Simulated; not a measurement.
System: NaNbO3 (Lueshite).

The database entry behind the starting cell is an old determination (1925), so it need not match the best structure at ambient conditions.

The structure is cubic, space group Pm-3m (No. 221). Conventional cell: a = 3.906 Å, b = 3.906 Å, c = 3.906 Å, α = 90.00°, β = 90.00°, γ = 90.00°. Nearest to Na lie 12 O at 2.76 Å. Nearest to Nb lie 6 O at 1.95 Å. O has 2 Nb at 1.95 Å and 4 Na at 2.76 Å nearest. Farther neighbours and most contacts between anions are not listed.

```yaml
crystal:
  lattice:
    - [3.90600, 0.00000, 0.00000]
    - [0.00000, 3.90600, 0.00000]
    - [0.00000, 0.00000, 3.90600]
  atoms:
    - { symbol: Na, position: [0.00000, 0.00000, 0.00000] }
    - { symbol: Nb, position: [0.50000, 0.50000, 0.50000] }
    - { symbol: O, position: [0.50000, 0.50000, 0.00000] }
    - { symbol: O, position: [0.00000, 0.50000, 0.50000] }
    - { symbol: O, position: [0.50000, 0.00000, 0.50000] }
```

The cell and positions come from the Crystallography Open Database and are kept as given unless a step says otherwise. PAW set soft_2, made with PBE.

Gaps computed with an electronic-structure code without a self-energy: LDA 1.67 eV, r2SCAN 2.17 eV, HSE06 3.05 eV and PBE0 3.80 eV. The mean ε∞ by LDA perturbation theory is 6.02.

What gap should G0W0 on LDA give (4×4×4 mesh, 472 empty bands, screening to 230 eV, default PAW files)?

About 3.05 eV: on its mesh the run moves the gap from 1.65 eV by +1.40 eV. Among the scalar-relativistic levels given, HSE06 is nearest (+0.00 eV). One-shot corrections scale roughly with one over ε∞, here 0.17. Bands and cutoff are finite, so the gap is not at the basis limit. The miss can reach some tenths of an eV and take either sign; the mesh is an error of its own. The 4×4×4 mesh is coarse for this cell (its supercell is 16 Å along the shortest edge). The RPA ε∞ on it, from the LDA start, is 6.78; such meshes misread the long-range screening, most where the gap is narrow. This is the ideal cubic cell; many perovskites, halides above all, are cubic only on average, and local tilts or off-centring can widen the gap. The many-body steps are scalar-relativistic: spin-orbit coupling is not in them.

Measured cost of this study's runs, whether or not they are used above (NaNbO3, 5 atoms), all on 1 × NVIDIA H100 80GB HBM3 (shared by up to 6 runs) with 2 threads of AMD EPYC 7R13 (Zen 3), shared host:

| run | level | k-mesh | cutoff | empty bands | screening cutoff | frequencies | runs | wall time |
| --- | --- | --- | --- | --- | --- | --- | --- | --- |
| SCF and bands | LDA | 6×6×6 | 420 eV | – | – | – | 1 | 7.5 s |
| G0W0 | LDA | 4×4×4 | 420 eV to 930 eV | 62 to 699 | 60 eV to 299 eV | contour deformation; plasmon pole | 7 | 4.6 to 22 s each |
| SCF and bands | HSE06 | 4×4×4 | 420 eV | – | – | – | 1 | 13 s |
| SCF and bands | r2SCAN | 6×6×6 | 500 eV | – | – | – | 1 | 6.6 s |
| SCF and bands | LDA, spin-orbit | 6×6×6 | 420 eV | – | – | – | 1 | 4.1 s |
| G0W0 | HSE06 | 4×4×4 | 420 eV | 472 | 230 eV | contour deformation | 1 | 26 s |
| SCF and optical response | LDA | 6×6×6 | 420 eV | – | – | – | 1 | 14 s |
| dielectric response | LDA | 6×6×6 | 420 eV | – | – | – | 1 | 12 s |
| SCF and bands | PBE0 | 4×4×4 | 420 eV | – | – | – | 1 | 6.5 s |
| G0W0 | PBE0 | 4×4×4 | 420 eV | 472 | 230 eV | contour deformation | 1 | 24 s |

[Paths, hosts, dates, memory and timing lines, banners, echoed tables and standing remarks are left out of the program output.]

[Logs are printed without paths, hosts, clocks, repeated set-up lines and the standing remarks that a program may print on its own settings, such as how far it seeks lower states.]

[Runs of the session that timed out or met a known fault of the program may be left out.]

[Cells called generated may have been cut or substituted from an entry of the Crystallography Open Database or the Materials Project.]

[Hosts, paths, dates, database ids (printed as entryN), source tags and the programs' standing remarks are cut or masked in the printed files.]
